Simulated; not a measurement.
**Electron–phonon scattering in YbP (Fm-3m)**

How good a conductor is YbP (Fm-3m) when only phonons scatter, and how much computing does the answer need?

Method: DFT PBEsol, scalar-relativistic, plane waves, PAW; PAW set soft_1.

The experiments to compare with:

For YbP (stoichiometric single crystal, nuclear part subtracted), “Thermal Properties of Heavy Fermion Compound YbP” (2001, arxiv:cond-mat/0107085) gives, by adiabatic heat pulse calorimetry: Sommerfeld coefficient γ (electronic specific heat coefficient in the antiferromagnetic state) 120 mJ/(mol K²).

### Step 1. Set-up

The structure is cubic, space group Fm-3m (No. 225). The conventional cell has a = 5.551 Å, b = 5.551 Å, c = 5.551 Å, α = 90.00°, β = 90.00°, γ = 90.00°. Yb has 6 P at 2.78 Å nearest. P has 6 Yb at 2.78 Å nearest. Farther neighbours are not listed.

### Step 2. Relaxing cell and atoms

Lattice constant and positions set the bands and the force constants, so the cell is relaxed first.

input.yaml

```yaml
crystal:
  lattice:
    - [0.0, 2.77575, 2.77575]
    - [2.77575, 0.0, 2.77575]
    - [2.77575, 2.77575, 0.0]
  atoms:
    - { symbol: Yb, position: [0.5, 0.5, 0.5] }
    - { symbol: P, position: [0.0, 0.0, 0.0] }
kpoints:
  mp_grid: { grid: [10, 10, 10] }
hamiltonian:
  xc: pbesol
  pseudopotentials: { kind: paw, paw: { folder: soft_1 }, xc_functional: pbe }
scf:
  occupations: { method: gaussian, width: 0.1 }
output:
  forces: true
  stress: true
  eigenvalues: true
relax:
  adjacent_minimum: "off"
  f_tol: 0.005
  max_steps: 80
  cell: { stress_tol: 0.05 }
```

The run is started by

```sh
$ dft run input.yaml --threads 16 --pin off --max-ram 92160MiB --backend cuda --events-out ev --progress --plain --runs-dir out --max-vram 78GiB
```

Numbers of over 12 decimals in the logs are rounded to 6 here.

Output:

```text
Engine: dft, aarch64-unknown-linux-gnu
Pseudopotentials: kind: paw
Pseudopotential: Yb, paw, valence charge 24, recommended cutoff 420 eV (normal), soft_1/Yb.paw
Pseudopotential: P, paw, valence charge 5, recommended cutoff 420 eV (normal), soft_1/P.paw
Functional definition: PBEsol
  exchange = pbesol_x
  correlation = pbesol_c
[...]
Crystal: 2 atoms, lattice volume = 42.773 Å³
Basis set: ecut = 420 eV, 869 PW (Γ), exchange–correlation on 54×54×54 points (8 copies of the dense FFT grid, shifted against one another)
Bands: 19, of which v1, the nominal top of the filled ones, is band 15 counted from 1 (14 counted from 0)
Symmetry: 48 space group operations
Space group: Fm-3m (ITA 225), of the structure as read, at distance tolerance 3.5e-5 Å
k-points: 47 of 1000
Non-local potential: Yb, projectors of the file, l = 0: 3, l = 1: 2, l = 2: 2, l = 3: 3
Non-local potential: P, projectors of the file, l = 0: 2, l = 1: 2, l = 2: 1
PAW form: soft (Blöchl's): semilocal exchange-correlation on the pseudo side does not see the compensation charge
PAW frozen core: Yb, regenerated for the run's functional, and the local potential with it (the file was generated under x = pbe(κ = 0.804, μ = 0.219515), c = pbe(β = 0.066725))
PAW frozen core: P, regenerated for the run's functional, and the local potential with it (the file was generated under x = pbe(κ = 0.804, μ = 0.219515), c = pbe(β = 0.066725))
PAW one-centre angular grid: Yb, 590 points (default); XC on 64 Gauss nodes
PAW one-centre angular grid: P, 110 points (default); XC on 64 Gauss nodes
Initial density: superposition of atomic densities (chi_scale 0.1, normalization cell)
Initial wavefunctions: pseudopotential atomic-orbital guess
[...]
Functional: x = pbesol(κ = 0.804, μ = 0.123457), c = pbesol(β = 0.046)
SCF iter   1: F=—  HF=-14420.340440 eV  |F-HF|=—  |Δ(HF+E_count)|=         —  Δρ=1.53e-1  dr2=9.07e0  ethr=3.10e-3  ⟨swp⟩=6.3  Hψ=5302  notcnv=0
preconditioner: auto → Kerker (q_TF=auto, 2.557 Å⁻¹)  [metal: Δε(μ)=0.011 eV  Ē_g=10.389 eV  σ=0.100 eV  W_gap=0.06  n_scr=14 (ndim 8)  ℏωp=29.5 eV  f_vac=0.000  D(μ)=13.45/eV (n_scr^D=330)]
SCF iter   2: F=—  HF=-14419.546694 eV  |F-HF|=—  |Δ(HF+E_count)|=   7.94e-1  Δρ=7.01e-2  dr2=2.14e0  ethr=3.10e-3  ⟨swp⟩=3.3  Hψ=1989  notcnv=0
[...]
SCF iter  10: F=-14419.319193 eV  HF=-14419.319193 eV  |F-HF|=2.94e-9  |Δ(HF+E_count)|=   9.71e-8  Δρ=2.16e-6  dr2=1.55e-9  ethr=3.45e-10  ⟨swp⟩=6.3  Hψ=6586  notcnv=0
SCF 1 converged in 10 iterations: F = -14419.319193 eV  dr2 = 1.55e-9
  greatest PAW one-centre occupation: 0.997 electrons in one spin orbital (limit 2), on the Yb atom at site 0 (counted from 0), in its partial waves of l = 0
relax step   1: F+E_penalty+E_count = -14419.31919307 eV  Δ(F+E_penalty+E_count) = +0.000e0 eV  max|allowed force component| = 1.896e-24 eV/Å  Δτ_max = 0.0000 Å  P = -1.357 GPa  Ω = 42.773 Å³  (10 SCF iters, dr2 threshold 1.00e-7 eV, accepted)
[...]
Crystal: 2 atoms, lattice volume = 41.444 Å³
[...]
iter 1 solved again at ethr=2.93e-4 eV; its pass at ethr=3.10e-3 eV (dr2=8.49e-2 eV) is discarded
SCF iter   1: F=—  HF=-14419.329396 eV  |F-HF|=—  |Δ(HF+E_count)|=         —  Δρ=1.63e-2  dr2=8.58e-2  ethr=2.93e-4  ⟨swp⟩=1.7  Hψ=6431  notcnv=0
preconditioner: auto → Kerker (q_TF=auto, 2.571 Å⁻¹)  [metal: Δε(μ)=0.050 eV  Ē_g=10.937 eV  σ=0.100 eV  W_gap=0.27  n_scr=14 (ndim 8)  ℏωp=30.0 eV  f_vac=0.000  D(μ)=3.64/eV (n_scr^D=58)]
SCF iter   2: F=—  HF=-14419.323297 eV  |F-HF|=—  |Δ(HF+E_count)|=   6.10e-3  Δρ=7.19e-3  dr2=1.76e-2  ethr=2.93e-4  ⟨swp⟩=1.6  Hψ=1038  notcnv=0
[...]
SCF iter   7: F=-14419.321602 eV  HF=-14419.321602 eV  |F-HF|=2.88e-8  |Δ(HF+E_count)|=   3.06e-8  Δρ=7.94e-6  dr2=2.44e-8  ethr=6.90e-10  ⟨swp⟩=5.6  Hψ=3761  notcnv=0
SCF 2 converged in 7 iterations: F = -14419.321602 eV  dr2 = 2.44e-8
relax step   2: F+E_penalty+E_count = -14419.32160237 eV  Δ(F+E_penalty+E_count) = -2.409e-3 eV  max|allowed force component| = 1.669e-26 eV/Å  Δτ_max = 0.0000 Å  P = +0.910 GPa  Ω = 41.444 Å³  energy of the carried Pulay correction = +3.098e-4 eV  (7 SCF iters, dr2 threshold 2.00e-7 eV, accepted)
[...]
Crystal: 2 atoms, lattice volume = 41.967 Å³
[...]
iter 1 solved again at ethr=5.82e-5 eV; its pass at ethr=3.10e-3 eV (dr2=1.69e-2 eV) is discarded
[...]
SCF iter   6: F=-14419.322908 eV  HF=-14419.322908 eV  |F-HF|=6.61e-8  |Δ(HF+E_count)|=   2.45e-7  Δρ=4.75e-6  dr2=1.22e-8  ethr=6.90e-10  ⟨swp⟩=6.3  Hψ=7296  notcnv=0
SCF 3 converged in 6 iterations: F = -14419.322908 eV  dr2 = 1.22e-8
relax step   3: F+E_penalty+E_count = -14419.32290762 eV  Δ(F+E_penalty+E_count) = -1.305e-3 eV  max|allowed force component| = 2.068e-24 eV/Å  Δτ_max = 0.0000 Å  P = -0.026 GPa  Ω = 41.967 Å³  energy of the carried Pulay correction = +1.866e-4 eV  (6 SCF iters, dr2 threshold 2.00e-7 eV, accepted)
[...]
iter 1 solved again at ethr=2.65e-8 eV; its pass at ethr=3.10e-3 eV (dr2=7.68e-6 eV) is discarded
SCF iter   1: F=—  HF=-14419.322699 eV  |F-HF|=—  |Δ(HF+E_count)|=         —  Δρ=1.66e-5  dr2=3.18e-8  ethr=2.65e-8  ⟨swp⟩=5.6  Hψ=9510  notcnv=0
[...]
SCF iter   2: F=—  HF=-14419.322703 eV  |F-HF|=—  |Δ(HF+E_count)|=   4.47e-6  Δρ=9.84e-6  dr2=1.39e-8  ethr=1.10e-10  ⟨swp⟩=3.2  Hψ=2095  notcnv=0
SCF iter   3: F=—  HF=-14419.322704 eV  |F-HF|=—  |Δ(HF+E_count)|=   8.21e-9  Δρ=1.62e-6  dr2=9.05e-10  ethr=4.78e-11  ⟨swp⟩=2.1  Hψ=1457  notcnv=0
SCF iter   4: F=—  HF=-14419.322704 eV  |F-HF|=—  |Δ(HF+E_count)|=  4.91e-10  Δρ=1.05e-6  dr2=5.13e-10  ethr=3.12e-12  ⟨swp⟩=2.3  Hψ=1594  notcnv=0
SCF iter   5: F=—  HF=-14419.322704 eV  |F-HF|=—  |Δ(HF+E_count)|=  6.37e-11  Δρ=2.99e-7  dr2=4.49e-11  ethr=1.77e-12  ⟨swp⟩=2.1  Hψ=1439  notcnv=0
SCF iter   6: F=-14419.322704 eV  HF=-14419.322704 eV  |F-HF|=1.82e-12  |Δ(HF+E_count)|=  7.28e-12  Δρ=5.55e-8  dr2=1.16e-12  ethr=1.00e-12  ⟨swp⟩=15.2  Hψ=8057  notcnv=0
SCF 4 converged in 6 iterations: F = -14419.322704 eV  dr2 = 1.16e-12
relax step   4: F+E_penalty+E_count = -14419.32270351 eV  Δ(F+E_penalty+E_count) = +2.041e-4 eV  max|allowed force component| = 4.944e-29 eV/Å  Δτ_max = 0.0000 Å  P = -0.023 GPa  Ω = 41.967 Å³  stress off target by 2.29e-2 GPa  SCF on the basis re-selected at this cell (its energy is not comparable with the rows above)  (6 SCF iters)
basis re-selected at this cell: Δ(F+E_penalty+E_count) = +2.041e-4 eV, ΔP = +0.003 GPa vs the last step (what re-selecting the basis moved, of the pressure what is left beyond the Pulay correction that the steps carried, after the strain that the cell walked since its last selection, with what the two solves' SCF thresholds leave and, on support functions, any second-order correction that the steps lacked; it is no m [...]
SCF converged after 6 iterations
Free energy (F): -14419.322704 eV
Harris-Foulkes:  -14419.322704 eV  (|F-HF|=1.82e-12)
Internal energy: -14419.307092 eV  (E = F + TS)
E sigma→0 (E₀):  -14419.314898 eV
Entropy (-TS):   -0.015612 eV (-7.806 meV/atom)
Fermi energy:    11.395827 eV
--- Per-component energies (eV) ---
  E_band       = 57.194135
  E_kinetic    = 424.295937
  E_local      = -6537.043424  (includes V_loc(G=0)·N_el)
  E_nonlocal   = 961.595041
  E_hartree    = 2834.441978
  E_xc         = -237.473078
  E_vxc        = -255.026308  (∫ρ·V_xc dr)
  E_paw        = -7928.568523  (= ΣΔE_a)
  E_vpaw       = -205.510991  (= ΣTr[D̂ρ^β])
  E_aug_tail   = 0.000010  (compensation charges beyond the density's cutoff)
  E_ewald      = -3937.728346
  E_core_change = 1.173314  (= ΣΔE_core)
  E_smearing   = -0.015612  (= −TS)
  E_closure    = -0.000000  (closes the sum)
  Σ components = -14419.322704   (vs F -14419.322704, Δ=0.00e0)
--- Forces (eV/Å), atoms counted from 1 ---
  atom   1  Yb    -0.00000000    -0.00000000    -0.00000000
  atom   2  P     -0.00000000    -0.00000000    -0.00000000
  max |Σ_I F_I| component: 2.27e-28 eV/Å
--- Stress (GPa, compression-positive) ---
       -0.022912      -0.000000      -0.000000
       -0.000000      -0.022912      -0.000000
       -0.000000      -0.000000      -0.022912
  P = ⅓ Tr σ = -0.0229 GPa (-0.229 kbar)
--- Band table (eV; the first three rows and the last of 47) ---
  k-point 0: bands = [... 11 lower, 11.0730, 12.9348, 12.9348, 12.9348, 14.1430, 14.1430, 14.1430, 15.1128]
  k-point 1: bands = [... 11 lower, 11.0733, 12.1225, 12.4160, 12.4160, 14.4113, 14.4113, 14.4714, 15.7885]
  k-point 2: bands = [... 11 lower, 11.0741, 11.3176, 11.6892, 11.6892, 14.7409, 14.9966, 14.9966, 17.1886]
  k-point 46: bands = [... 11 lower, 11.0111, 11.0239, 11.1066, 11.1966, 14.8017, 16.3374, 16.6823, 18.6610]
--- Relaxed structure (3 steps of the walk, 3 accepted, 1 SCFs on fresh bases) ---
  F+E_penalty+E_count = -14419.32270351 eV   max|allowed force component| = 4.944e-29 eV/Å   (the final SCF, on the basis selected at the relaxed cell)
  cell:  # Å, volume = 41.9672 Å³
    - [0, 2.758207, 2.758207]
    - [2.758207, 0, 2.758207]
    - [2.758207, 2.758207, 0]
  atoms:
    - { symbol: Yb, position: [0.5, 0.5, 0.5] }
    - { symbol: P, position: [0, 0, 0] }
```

Elapsed: 2.6 s, on 1 × NVIDIA GB200 with 16 threads of Arm Neoverse V2, shared host; peak memory 1.1 GiB.

The steps of the relaxation:

```tsv
step	energy less that of the first step (eV)	largest force component (eV/Å)	pressure (GPa)	volume (Å³)
1	0.0000	0.0000	-1.36	42.77
2	-0.0024	0.0000	0.91	41.44
3	-0.0037	0.0000	-0.03	41.97
4*	-0.0035	0.0000	-0.02	41.97
```

Relaxation steps marked * repeat the geometry before them on a plane-wave basis chosen anew for their cell, so energy and pressure can jump there.

The run keeps the 48 symmetry operations that it works with, so distortions that break them were not tested.

```tsv
conventional cell, symmetrised	before	after	change
a (Å)	5.551	5.516	-0.6 %
b (Å)	5.551	5.516	-0.6 %
c (Å)	5.551	5.516	-0.6 %
volume (Å³/atom)	21.39	20.98	-1.9 %
```

Final coordinates:

```xyz
2
Lattice="0.0000 2.7582 2.7582 2.7582 0.0000 2.7582 2.7582 2.7582 0.0000" Properties=species:S:1:pos:R:3 pbc="T T T"
Yb    2.7582    2.7582    2.7582
P     0.0000    0.0000    0.0000
```

This step gave:

| Property | Result |
| --- | --- |
| pressure | -0.02291 GPa |
| volume per atom | 20.98 Å³/atom |
| metallic on mesh | yes |
| gap on the k-mesh | 0 eV |

The largest force is now zero by symmetry and the largest stress component 0.023 GPa, small enough for phonons.

### Step 3. Coupling and resistivity: q 2×2×2, k 8×8×8, scattering 12×12×12

Phonons, couplings and the Boltzmann equation in one run.

input.yaml

```yaml
crystal:
  lattice:
    - [0.0, 2.7582068751, 2.7582068751]
    - [2.7582068751, 0.0, 2.7582068751]
    - [2.7582068751, 2.7582068751, 0.0]
  atoms:
    - { symbol: Yb, position: [0.5, 0.5, 0.5] }
    - { symbol: P, position: [0.0, 0.0, 0.0] }
kpoints:
  mp_grid: { grid: [8, 8, 8] }
hamiltonian:
  xc: pbesol
  pseudopotentials: { kind: paw, paw: { folder: soft_1 }, xc_functional: pbe }
scf:
  occupations: { method: methfessel_paxton, width: 0.2 }
output:
  eigenvalues: true
phonons:
  method: dfpt
  qmesh: [2, 2, 2]
  temperatures: { t_max: 1000, t_step: 50 }
  qpath:
    path:
      - [[0.0, 0.0, 0.0], [0.5, 0.0, 0.5], [0.625, 0.25, 0.625]]
      - [[0.375, 0.375, 0.75], [0.0, 0.0, 0.0], [0.5, 0.5, 0.5], [0.5, 0.25, 0.75], [0.5, 0.0, 0.5]]
    npoints: 6
  electrical_resistivity:
    mesh: [12, 12, 12]
    temperatures: [20.0, 50.0, 80.0, 100.0, 150.0, 200.0, 273.0, 300.0, 400.0, 500.0, 600.0, 800.0]
  superconductivity: { mesh: [12, 12, 12] }
```

Output:

```text
[...]
Crystal: 2 atoms, lattice volume = 41.967 Å³
Basis set: ecut = 420 eV, 869 PW (Γ), exchange–correlation on 54×54×54 points (8 copies of the dense FFT grid, shifted against one another)
Bands: 19, of which v1, the nominal top of the filled ones, is band 15 counted from 1 (14 counted from 0)
Symmetry: 48 space group operations
k-points: 29 of 512
[...]
SCF iter   1: F=—  HF=-14420.329268 eV  |F-HF|=—  |Δ(HF+E_count)|=         —  Δρ=1.61e-1  dr2=9.67e0  ethr=3.10e-3  ⟨swp⟩=5.9  Hψ=3219  notcnv=0
[...]
SCF iter   2: F=—  HF=-14419.509004 eV  |F-HF|=—  |Δ(HF+E_count)|=   8.20e-1  S|Δr|=    0.00e0  Δρ=7.19e-2  dr2=2.16e0  ethr=3.10e-3  ⟨swp⟩=3.3  Hψ=1238  notcnv=0
[...]
SCF iter  16: F=-14419.294654 eV  HF=-14419.294654 eV  |F-HF|=1.82e-12  |Δ(HF+E_count)|=  1.82e-12  S|Δr|=    0.00e0  Δρ=2.47e-8  dr2=2.21e-13  ethr=1.00e-12  ⟨swp⟩=14.0  Hψ=5489  notcnv=0
SCF 1 converged in 16 iterations: F = -14419.294654 eV  dr2 = 2.21e-13
[...]
phonons: the bands overlap, so this run is a metal and interpolates without the dipole-dipole term. If the crystal is really an insulator or semiconductor, its LO-TO splitting is missing
[...]
NSCF: frozen V_eff on 29 k-points, pencils in batches of 32, up to order 76
[...]
NSCF: frozen V_eff on 29 k-points
[...]
DFPT response loops at q = (0, 0, 0) (fractional): preconditioner auto → Kerker (q_TF=auto, 2.565 Å⁻¹) (partly filled bands, converged f_vac=0.000); β = 1.00, the filter's whole step (`scf.mixing.beta` (0.50) is not read by the response loops under this deck's `scf.mixing.preconditioner`; to damp them name `kerker` or `kerker_dos`, under which they read `scf.mixing.beta`, and type it under 1.00, their step now; both keys bind the ground state too); Anderson in place of MSR1; while a model of the screening serves, it and β = 1 on shorter waves in the place of filter and β
[...]
SCF iter   1: F=—  HF=-14420.329268 eV  |F-HF|=—  |Δ(HF+E_count)|=         —  Δρ=1.61e-1  dr2=9.67e0  ethr=3.10e-3  ⟨swp⟩=5.9  Hψ=3219  notcnv=0
SCF iter   2: F=—  HF=-14419.509004 eV  |F-HF|=—  |Δ(HF+E_count)|=   8.20e-1  S|Δr|=    0.00e0  Δρ=7.19e-2  dr2=2.16e0  ethr=3.10e-3  ⟨swp⟩=3.3  Hψ=1238  notcnv=0
[...]
SCF 2 converged in 16 iterations: F = -14419.294654 eV  dr2 = 2.19e-13
[...]
SCF converged after 16 iterations
[...]
mean free path at 50 K (of a tensor a third of its trace): 310 nm by what each carries, 259 by the Fermi surface alone
  Hall coefficient in a weak field at 50 K (a third of the trace): 2.409e-10 m³/C (as a tensor it moves by 1.9 % between the two finest meshes); by each state's relaxation time: 2.424e-10 m³/C; by a constant relaxation time: 2.109e-10 m³/C
[...]
the resistivity times a path that all electrons share, by the Fermi surface of the deck's mesh alone (a third of the trace): 8.606e-16 Ω·m²
  not converged in the mesh (λ; λ_tr; the resistivity at 20 K by 18.73 %; the resistivity at 50 K by 19.21 %; the resistivity at 80 K by 18.95 %; the resistivity at 100 K by 18.65 %; the resistivity at 150 K by 18.30 %; the resistivity at 200 K by 18.19 %; the resistivity at 273 K by 18.17 %; the resistivity at 300 K by 18.18 %; the resistivity at 400 K by 18.27 %; the resistivity at 500 K by 18.44 %; the resistivity [...]
  vibrations of 8 cells: unjudged by the run; compare a larger repeat
  the changes of the potential over all sites missed a rigid shift's by 0.00 % (the site terms' by 0.01 %)
--- Superconductivity: potentials and phonons of a 2×2×2 supercell ---
           mesh         λ    ħω_log (meV)  μ* declared at (meV)
       12×12×12    0.1449          20.247               24.971
          6×6×6    0.1166          20.040               24.696
          3×3×3    0.1226          20.505               24.791
  λ by the species' shares of the modes' patterns: Yb 0.0581, P 0.0869
  with the Fermi level up to 33.3 meV (the hardest mode) off, states and modes as they are: density of states 1.4357 to 1.8279 /eV of one spin and cell, λ 0.1382 to 0.1476
  transition temperature on the deck's mesh (K), isotropic and anisotropic, restricted to the Fermi surface (FSR) and over the full bandwidth (FBW), and the last with the density of states resolved in a narrower window:
        μ*   McMillan   Allen–Dynes      iso. FSR      iso. FBW    aniso. FSR    aniso. FBW  narrow window
      0.08      0.000         0.000    none_found    none_found    none_found    none_found     none_found
      0.10      0.000         0.000    none_found    none_found    none_found    none_found     none_found
      0.12      0.000         0.000    none_found    none_found    none_found    none_found     none_found
      0.13      0.000         0.000    none_found    none_found    none_found    none_found     none_found
      0.14          -             -    none_found    none_found    none_found    none_found     none_found
      0.16          -             -    none_found    none_found    none_found    none_found     none_found
      0.20          -             -    none_found    none_found    none_found    none_found     none_found
  none_found: no transition down to 0.1 K
  isotope coefficients −∂ln Tc/∂ln M under μ* = 0.13, the force constants as they are, of the isotropic transitions restricted to the Fermi surface and over the full bandwidth: Yb - and -, P - and -
  not converged in the mesh (λ): between neighbouring meshes, the two finest first, λ moves by 19.59 % and 5.15 % and the anisotropic transition temperature over the full bandwidth at μ* = 0.13 by nothing (neither mesh has one) and nothing (neither mesh has one); converged means that the two finest part by at most 2.00 % and 5.00 %
  vibrations of 8 cells: unjudged by the run; compare a larger repeat
[...]
```

Run time: 31 s. Hardware: 1 × NVIDIA GB200 with 16 threads; peak memory 2.9 GiB; 4.6 min of CPU time.

Numbers from this step:

| Item | Value |
| --- | --- |
| zero point energy | 0.06372 eV/cell |
| share of imaginary modes in the plain interpolation between solved wavevectors | 0 |
| highest frequency, solved or plainly interpolated | 268.9 cm⁻¹ |
| Debye temperature (second moment) | 350 K |
| resistivity at 300 K | 9.647 μΩ cm |
| coupling constant λ | 0.1449 |
| density of states at the Fermi level | 1.608 states/eV a spin and cell |
| log mean phonon energy ħω_log | 20.25 meV |
| transport coupling constant λ_tr | 0.1715, 0.1715, 0.1715 (xx, yy, zz) |
| Drude plasma energy | 4.222, 4.222, 4.222 eV (xx, yy, zz) |
| resistivity times mean free path | 8.606, 8.606, 8.606 × 10⁻¹⁶ Ω m² (xx, yy, zz) |
| second-moment phonon energy ħω₂ | 24.97 meV |
| coupling λ by branch | 0.0217, 0.0185, 0.0166, 0.0379, 0.0281, 0.0221 (branches by rank of frequency) |

Resistivity, by row:

```tsv
T (K)	ρ_xx (μΩ cm)	ρ_yy	ρ_zz	ρ by Ziman's lowest order, mean	ρ by relaxation times, mean	within 2 % of the coarser mesh
20	0.01329	0.01329	0.01329	0.02319	0.02007	no
50	0.3321	0.3321	0.3321	0.4397	0.3665	no
80	1.078	1.078	1.078	1.346	1.113	no
100	1.768	1.768	1.768	2.14	1.794	no
150	3.756	3.756	3.756	4.328	3.753	no
200	5.774	5.774	5.774	6.532	5.746	no
273	8.617	8.617	8.617	9.674	8.557	no
300	9.647	9.647	9.647	10.82	9.576	no
400	13.42	13.42	13.42	15.03	13.31	no
500	17.2	17.2	17.2	19.26	17.03	no
600	21.05	21.05	21.05	23.56	20.82	no
800	29.07	29.07	29.07	32.48	28.67	no
```

By its own test the run is not converged in the mesh. λ = 0.145 and 9.65 μΩ cm at 300 K. The run's own test puts 18 % between its two finest meshes on the component of the resistivity at 300 K that moves most, so it is not converged. By the run's own test λ moves by 20 % between its two finest scattering meshes.

(Part 1 of 2 ends here.)

[Logs are printed without paths, hosts, clocks, repeated set-up lines and the standing remarks that a program may print on its own settings, such as how far it seeks lower states.]

[Hosts, paths, dates, database ids (printed as entryN), source tags and the programs' standing remarks are cut or masked in the printed files.]
